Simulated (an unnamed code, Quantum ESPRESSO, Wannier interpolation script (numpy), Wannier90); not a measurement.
# Berry curvature and Hall response of FeCo, part 2 of 3

How large a transverse current does the Berry curvature of FeCo drive, and how does it follow the filling?

unnamed code; PBEsol, plane waves, spinors with spin–orbit coupling; Wannier interpolation.

So far. Step 2 (SCF on spinors): The run ends ferromagnetic, in the typed pattern.

## 4. Berry-phase sums

Level of this step: Wannier interpolation of PBEsol plane-wave DFT on spinors with spin-orbit coupling, norm-conserving fully relativistic potentials; rigid bands, intrinsic parts; majority spin along the axis (Wannier interpolation script (numpy)).

Now the model is summed over the zone. Several meshes show the convergence; the finer ones use the symmetry of the state to skip equivalent points.

A script picks the subspace from the projections, lowers the spread by a short descent, and takes spin and orbital operators from the orthonormalised projections. Pairs of states closer than 0.02 eV are damped in the spin and orbital sums (the key broadening serves the optics alone). Meshes are rounded to multiples of the Wannier mesh, and the results are averaged over the point group, which imposes its zeros and equalities. The tops of the windows are set anew from the energies on the Wannier mesh. Vectors are given as (σ_yz, σ_zx, σ_xy). The axis is that of the majority spin, which the programs print as a positive magnetization (up less down electrons); the magnetic moment of electrons points against their spin, so papers that count along it give the other sign.

Input file berry.in:

```
seed = w
model = projections
fermi_energy = 18.59346
temperature = 300
threads = 2
electrons = 17
moments = -0.000 0.000 2.538  0.000 -0.000 1.758
meshes = 18 18 12  36 36 24  54 54 36
reduce_mesh = true
outer_window = 9.36 64.73
frozen_window = 9.36 21.59
subspace_iterations = 15
spread_steps = 150
start = atomic
broadening = 0.1
plane = -0.5 -0.5 -0.0  1 0 0  0 1 0
plane_points = 61
node_window = 0.2
node_mesh = 14
tight_binding_limit = true
bands_file = bands.tsv
path = 0 0 0  -0.5 0.5 0  -0.37454006 0.62545994 0  0.37454006 0.37454006 0  0 0 0  0 0 0.5
check_window = 1.5
```

Launch:

```sh
python berry.py berry.in
```

Output:

```text
Wannier interpolation of Berry-phase quantities

 bands 88, functions 36, k-points 144 (6 6 4), neighbours 8
 states in the outer window: 54 to 70; frozen: 20 to 24
 subspace: Omega_I = 20.6753 A^2 after 15 iterations; least singular value of the projections 7.32e-02; spread descent 45 steps; share on the trial orbitals 0.9910
 total spread 33.5400 A^2
   n      centre (A)                     spread (A^2)
   1    1.4167    0.0000    1.9973     1.3544
   2    1.4167    0.0000    1.9973     1.3827
   3    1.4167    0.0000    1.9973     1.5676
   4    1.4167    0.0000    1.9973     1.6231
   5    1.4167    0.0000    1.9973     1.5685
   6    1.4167    0.0000    1.9973     1.6259
[...]
sums are averaged over 8 operations of the point group (4 with time reversal)
 Fermi level of the model for 17 electrons at 300 K: 18.5604 eV (-33 meV from the typed one)

 bands on the path within 1.5 eV of the Fermi level: miss against the run's own, r.m.s. 9.0 meV, largest 63 meV (1175 levels)
 model ready after 24 s

 anomalous Hall conductivity at the Fermi level (S/cm)
   mesh            T = 0: yz          zx          xy    |  T: yz          zx          xy       seconds   points summed
   18   18   12          0.0         0.0      -644.6  |         0.0         0.0      -656.2       5.6      3888
   36   36   24          0.0         0.0     -1023.3  |         0.0         0.0      -868.8      10.3      7488
   54   54   36          0.0         0.0      -921.8  |         0.0         0.0      -810.7      24.7     18000
 mesh 18 18 12: spin Hall z:xy x:yz y:zx     -19.2     891.6     667.6; orbital    2094.7     607.8    2359.1; Nernst   0.000   0.000   1.720
 mesh 36 36 24: spin Hall z:xy x:yz y:zx    -186.1     755.1     454.9; orbital    1995.9     738.2    2246.6; Nernst   0.000   0.000   0.577
 mesh 54 54 36: spin Hall z:xy x:yz y:zx    -137.4     848.0     458.1; orbital    1943.4     704.6    2290.9; Nernst   0.000   0.000   0.878
 without the off-diagonal position elements, mesh 36 36 24, at T:         0.0         0.0      -866.0
 largest part removed by the averaging on the shifted mesh 18 18 12 (noise of model and mesh): ahc 19, shc 151, ohc 171

 at the Fermi level, T = 300 K: states below 16.999, density of states 1.720 /eV a cell
 anomalous Nernst conductivity yz zx xy (A/(m K)):     0.000     0.000     0.878
 plasma energies xx yy zz (eV):    6.662    6.744    6.199
 spin moment of the model (muB):    0.000    0.000    4.399
 orbital moment about the atoms (muB):   0.0000   0.0000   0.1416
 spin Hall conductivity ((hbar/e) S/cm); rows current, columns field
   x         0.0        0.0        0.0
             0.0        0.0      848.0
             0.0     -284.9        0.0
   y         0.0        0.0     -399.5
             0.0        0.0        0.0
           458.1        0.0        0.0
   z         0.0     -137.4        0.0
           116.9        0.0        0.0
             0.0        0.0        0.0
 orbital (atom-centred) Hall conductivity ((hbar/e) S/cm); rows current, columns field
   x         0.0        0.0        0.0
             0.0        0.0      704.6
             0.0    -2361.1        0.0
   y         0.0        0.0    -2505.9
             0.0        0.0        0.0
          2290.9        0.0        0.0
   z         0.0     1943.4        0.0
         -1791.4        0.0        0.0
             0.0        0.0        0.0
[...]
curvature map on 61 x 61 points: largest |Omega| x y z (A^2)        0.0        0.0      271.2

 touching points of neighbouring bands within 0.2 eV: 24 found (14 s; the search isn't exhaustive)
    k (fractional)              lower band  E-EF (eV)  Chern number
   0.3118   0.3144   0.0000       16       0.001 line or unresolved
  -0.3500   0.1657  -0.5000       19      -0.038 line or unresolved
   0.1657  -0.3500  -0.5000       19      -0.038 line or unresolved
   0.2572   0.2572  -0.2340       17      -0.018 line or unresolved
   0.2572   0.2572   0.2340       17      -0.018 line or unresolved
  -0.4167   0.2197  -0.5000       17       0.164 line or unresolved
   0.2197  -0.4167  -0.5000       17       0.164 line or unresolved
  -0.0035   0.0152   0.0000       18       0.000 line or unresolved
   0.3644  -0.1937  -0.5000       17      -0.039 line or unresolved
  -0.1937   0.3644  -0.5000       17      -0.039 line or unresolved
   0.0905   0.2141   0.0000       18      -0.159 line or unresolved
   0.2141   0.0905   0.0000       18      -0.159 line or unresolved
   0.0037   0.0116   0.0000       18       0.018 line or unresolved
   0.1756  -0.3677   0.5000       18       0.011 line or unresolved
  -0.3677   0.1756   0.5000       18       0.011 line or unresolved
   0.2110  -0.3442  -0.5000       19      -0.049 line or unresolved
  -0.3442   0.2110  -0.5000       19      -0.049 line or unresolved
   0.2390  -0.2390   0.1944       18       0.167       +1
  -0.2390   0.2390   0.1944       18       0.167       +1
   0.2390  -0.2390  -0.1944       18       0.167       -1
  -0.2390   0.2390  -0.1944       18       0.167       -1
   0.2931  -0.4287   0.0000       16      -0.079 line or unresolved
  -0.4287   0.2931   0.0000       16      -0.079 line or unresolved
  -0.4771   0.4885   0.0000       15      -0.101 line or unresolved

 done after 91 s
```

Run time: 92 s. Hardware: 2 threads of Arm Neoverse V1, shared host; peak memory 0.72 GiB.

Counting electrons on the dense mesh moves the Fermi energy by -33 meV from the typed one; the mesh and smearing of the self-consistent run and the miss of the model all enter. All sums of the script use the moved value.

The model follows the run's bands within 1.5 eV of the Fermi energy to 9.0 meV r.m.s. and 63 meV at worst, inside the 50 and 400 meV that were set as limits.

Wannier model against the run's bands. Electronic bands along the path, in eV, zero at the Fermi level of the self-consistent run; # counts the bands kept:

```
          point    #13    #14    #15    #16    #17    #18    #19    #20
              Γ  -1.56  -1.09  -1.00  -0.80  -0.42  -0.10   0.00   0.35
0.47 of the way  -1.77  -1.62  -1.40  -1.04  -0.54   0.15   0.38   0.66
              Y  -0.68  -0.28  -0.18  -0.09   0.70   1.05   1.17   1.71
0.47 of the way  -0.90  -0.77  -0.73   0.74   1.17   1.17   1.25   1.41
             C0  -1.49  -1.49  -1.04   0.62   0.67   0.82   1.20   1.39
0.53 of the way  -1.76  -1.64  -1.47  -1.22   0.03   0.52   1.24   1.29
             Σ0  -1.49  -1.49  -1.04   0.62   0.67   0.82   1.20   1.39
0.47 of the way  -1.69  -1.61  -1.15  -0.83  -0.76  -0.73  -0.08   0.65
              Γ  -1.56  -1.09  -1.00  -0.80  -0.42  -0.10   0.00   0.35
0.47 of the way  -1.59  -1.56  -1.23  -0.95  -0.83  -0.81  -0.75   0.24
              Z  -1.80  -1.77  -1.61  -1.60  -1.16  -0.85  -0.28  -0.02
```

The same for DFT:

```
point    #13    #14    #15    #16    #17    #18    #19    #20
    Γ  -1.56  -1.09  -1.00  -0.80  -0.42  -0.10   0.00   0.35
    Y  -0.68  -0.28  -0.18  -0.09   0.70   1.05   1.17   1.71
   C0  -1.50  -1.50  -1.05   0.61   0.66   0.81   1.20   1.39
   Σ0  -1.50  -1.50  -1.05   0.61   0.66   0.81   1.20   1.39
    Γ  -1.56  -1.09  -1.00  -0.80  -0.42  -0.10   0.00   0.35
    Z  -1.80  -1.77  -1.61  -1.60  -1.16  -0.85  -0.28  -0.02
```

On the meshes from coarse to fine the Hall conductivity along the spin axis at 300 K reads -656, -869 and -811 S/cm. The last step changes it by about 7 %.

On the meshes from coarse to fine the spin Hall component z:xy at 300 K reads -19, -186 and -137 (hbar/e) S/cm. The last step changes it by about 35 %, so the sum is not converged.

T = 300 K, mesh [54, 54, 36]. Anomalous Hall conductivity, xy against shift of the Fermi energy, zero at the neutral filling:

shift of the Fermi energy (eV), anomalous Hall conductivity, xy (S/cm) and a bar from the least value:
```
    -1.50       -511 ############
    -1.35       -502 ############
    -1.20       -678 #########
    -1.05       -758 #######
    -0.95       -692 ########
    -0.80       -795 ######
    -0.65       -985 ###
    -0.50      -1120 
    -0.35       -531 ###########
    -0.20       -461 #############
    -0.05       -720 ########
     0.00       -811 ######
     0.05       -856 #####
     0.20       -902 ####
     0.35       -232 #################
     0.50       -112 ####################
     0.65       -319 ################
     0.80       -204 ##################
     0.95       -122 ###################
     1.05        -38 #####################
     1.20        151 #########################
     1.35        -43 #####################
     1.50        416 ##############################
```

T = 300 K, mesh [54, 54, 36]. The spin Hall conductivity, z:xy by shift of the Fermi energy, zero at the neutral filling:

shift of the Fermi energy (eV), spin Hall conductivity, z:xy ((hbar/e) S/cm) and a bar from the least value:
```
    -1.50        475 ##############################
    -1.35         90 ###########
    -1.20       -112 #
    -1.05        106 ############
    -0.95        272 ####################
    -0.80        248 ###################
    -0.65        204 #################
    -0.50        138 #############
    -0.35         13 #######
    -0.20        -28 #####
    -0.05       -117 #
     0.00       -137 
     0.05       -136 
     0.20        -59 ####
     0.35         80 ###########
     0.50          6 #######
     0.65         -8 ######
     0.80         -5 ######
     0.95         77 ##########
     1.05         82 ###########
     1.20        231 ##################
     1.35         80 ###########
     1.50        300 #####################
```

Sign(Ω) log10(1 + |Ω|/Å²), Ω along z of the filled states over k along [1.0, 0.0, 0.0] and k along [0.0, 1.0, 0.0].

Ten even steps from '_' (-0.07) to '@' (0.90), each cell a mean:
```
----::..................::::::::::::....................::--
::::........__............::--++++--::....................::
............__..............::====::--::::..................
..............................................__............
....______..................................______..........
............::::::::::........................____..........
..............::..--==::..................::................
..............::--**==::............______..........::::....
................::::::................____..........==::::..
::::::..................::::......__..................**::::
::::--......................__........................@@::::
::::@@........................__......................--::::
::::**..................__......::::..................::::::
..::::==..........____................::::::................
....::::..........______............::==**--::..............
................::..................::==--..::..............
..........____........................::::::::::............
..........______..................................______....
............__..............................................
..................::::--::====::..............__............
::....................::--++++--::............__........::::
--::....................::::::::::::..................::----
```
Columns: k along [1.0, 0.0, 0.0] from -0.5 to 0.5; rows upwards: k along [0.0, 1.0, 0.0] from -0.5 to 0.5.

Touching points found near the Fermi energy:

```
     k1       k2       k3  lower band of the model  E - EF (eV)  Chern number (0: line or unresolved)
 0.3118   0.3144        0                       16        0.001                                     0
  -0.35   0.1657     -0.5                       19       -0.038                                     0
 0.1657    -0.35     -0.5                       19       -0.038                                     0
 0.2572   0.2572   -0.234                       17       -0.018                                     0
 0.2572   0.2572    0.234                       17       -0.018                                     0
-0.4167   0.2197     -0.5                       17        0.164                                     0
 0.2197  -0.4167     -0.5                       17        0.164                                     0
-0.0035   0.0152        0                       18            0                                     0
 0.3644  -0.1937     -0.5                       17       -0.039                                     0
-0.1937   0.3644     -0.5                       17       -0.039                                     0
 0.0905   0.2141        0                       18       -0.159                                     0
 0.2141   0.0905        0                       18       -0.159                                     0
 0.0037   0.0116        0                       18        0.018                                     0
 0.1756  -0.3677      0.5                       18        0.011                                     0
-0.3677   0.1756      0.5                       18        0.011                                     0
  0.211  -0.3442     -0.5                       19       -0.049                                     0
-0.3442    0.211     -0.5                       19       -0.049                                     0
  0.239   -0.239   0.1944                       18        0.167                                     1
 -0.239    0.239   0.1944                       18        0.167                                     1
  0.239   -0.239  -0.1944                       18        0.167                                    -1
 -0.239    0.239  -0.1944                       18        0.167                                    -1
 0.2931  -0.4287        0                       16       -0.079                                     0
-0.4287   0.2931        0                       16       -0.079                                     0
-0.4771   0.4885        0                       15       -0.101                                     0
```

Lorentzian half width 0.1 eV; sound only where both levels lie in the frozen window. Interband conductivity against photon energy:

```
photon energy (eV)  Re xx (S/cm)  Re yy (S/cm)  Re zz (S/cm)  Re xy (S/cm)  Im xy (S/cm)
            0.0000          2713          2705          5549          -515             0
            0.2500          2146          2180          2766          -303          -163
            0.5000          2686          3155          2845          -273          -104
            0.7500          3515          3976          3311          -258          -162
            1.0000          4359          4376          4047          -222          -155
            1.2500          5258          4735          4882          -229          -182
            1.5000          6087          5386          5690          -205          -215
            1.7500          6086          6092          5860          -185          -259
            2.0000          6573          6716          6631          -113          -316
            2.2500          6406          6987          7616           -25          -313
            2.5000          6805          7299          7901            45          -270
            2.7500          7388          7345          7807            79          -221
            3.0000          7508          7001          7523            82          -166
            3.2500          7612          7099          7140            86          -163
            3.5000          6602          6914          6494            95          -125
            3.7500          5528          5978          5420            84          -101
            4.0000          4401          4471          4657            83           -91
            4.2500          3820          3538          3774            82           -78
            4.5000          3420          3062          3166            80           -67
            4.7500          3168          2859          2895            74           -57
            5.0000          3177          2941          2947            70           -55
            5.2500          3342          3192          3199            75           -55
            5.5000          3213          3182          3120            83           -48
            5.7500          3001          3047          2999            87           -39
            6.0000          2939          3106          3002            97           -29
```

## 5. The same on the program's own minimised functions

The Hall conductivity doesn't hang on the choice of functions if both span the same states, so a second set is a check.

Input file berry.in:

```
seed = w
model = tb_file
fermi_energy = 18.59346
temperature = 300
threads = 2
electrons = 17
moments = -0.000 0.000 2.538  0.000 -0.000 1.758
meshes = 18 18 12  36 36 24
all_quantities = false
reduce_mesh = true
bands_file = bands.tsv
path = 0 0 0  -0.5 0.5 0  -0.37454006 0.62545994 0  0.37454006 0.37454006 0  0 0 0  0 0 0.5
check_window = 1.5
```

Launch:

```sh
python berry.py berry.in
```

Output:

```text
Wannier interpolation of Berry-phase quantities

 model read from w_tb: 36 functions, 243 lattice vectors, mesh 6 6 4
 total spread 24.9775 A^2
   n      centre (A)                     spread (A^2)
   1    0.8303    0.0000    1.9973     0.8219
   2    0.7960   -0.0004    1.9973     0.8426
   3    1.4168    0.4169    2.4151     0.8236
   4    1.4165    0.4366    2.4379     0.8451
   5    2.0032    0.0000    1.9973     0.8220
   6    2.0375    0.0004    1.9972     0.8426
[...]
sums are averaged over 8 operations of the point group (4 with time reversal)
 Fermi level of the model for 17 electrons at 300 K: 18.5621 eV (-31 meV from the typed one)

 bands on the path within 1.5 eV of the Fermi level: miss against the run's own, r.m.s. 4.9 meV, largest 21 meV (1177 levels)
 model ready after 3 s

 anomalous Hall conductivity at the Fermi level (S/cm)
   mesh            T = 0: yz          zx          xy    |  T: yz          zx          xy       seconds   points summed
   18   18   12          0.0         0.0      -700.6  |         0.0         0.0      -607.3       2.2      3888
   36   36   24          0.0         0.0     -1265.8  |         0.0         0.0      -844.2       4.1      7488
 largest part removed by the averaging on the shifted mesh 18 18 12 (noise of model and mesh): ahc 93

 at the Fermi level, T = 300 K: states below 17.000, density of states 1.655 /eV a cell
 anomalous Nernst conductivity yz zx xy (A/(m K)):     0.000     0.000     1.180

[...]
done after 10 s
```

It took 10 s on 2 threads; peak memory 0.4 GiB.

Numbers from this step:

- miss along the path near the Fermi energy, r.m.s.: 0.004911 eV
- total spread: 24.98 Å²

On the same mesh the Hall value goes from -869 to -844 S/cm, a change of 2.8 %, so on this mesh it hardly hangs on this choice. The Nernst value goes from 0.58 to 1.2 A/(m K).

(Continued in part 3 of 3.)

[Logs and program files are shortened in this print: banners, set-up blocks, solver, clock and traceback lines can be left out without a mark of their own.]

[Logs are printed without paths, hosts, clocks, repeated set-up lines and the standing remarks that a program may print on its own settings, such as how far it seeks lower states.]

[Hosts, paths, dates, database ids (printed as entryN), source tags and the programs' standing remarks are cut or masked in the printed files.]

[Where a cell is said to come from a database of computed structures, the database is the Materials Project.]

[Lattice constants of own cells that a recipe calls measured were typed without a cited source.]

[This study's Quantum ESPRESSO runs used version 7.5.]
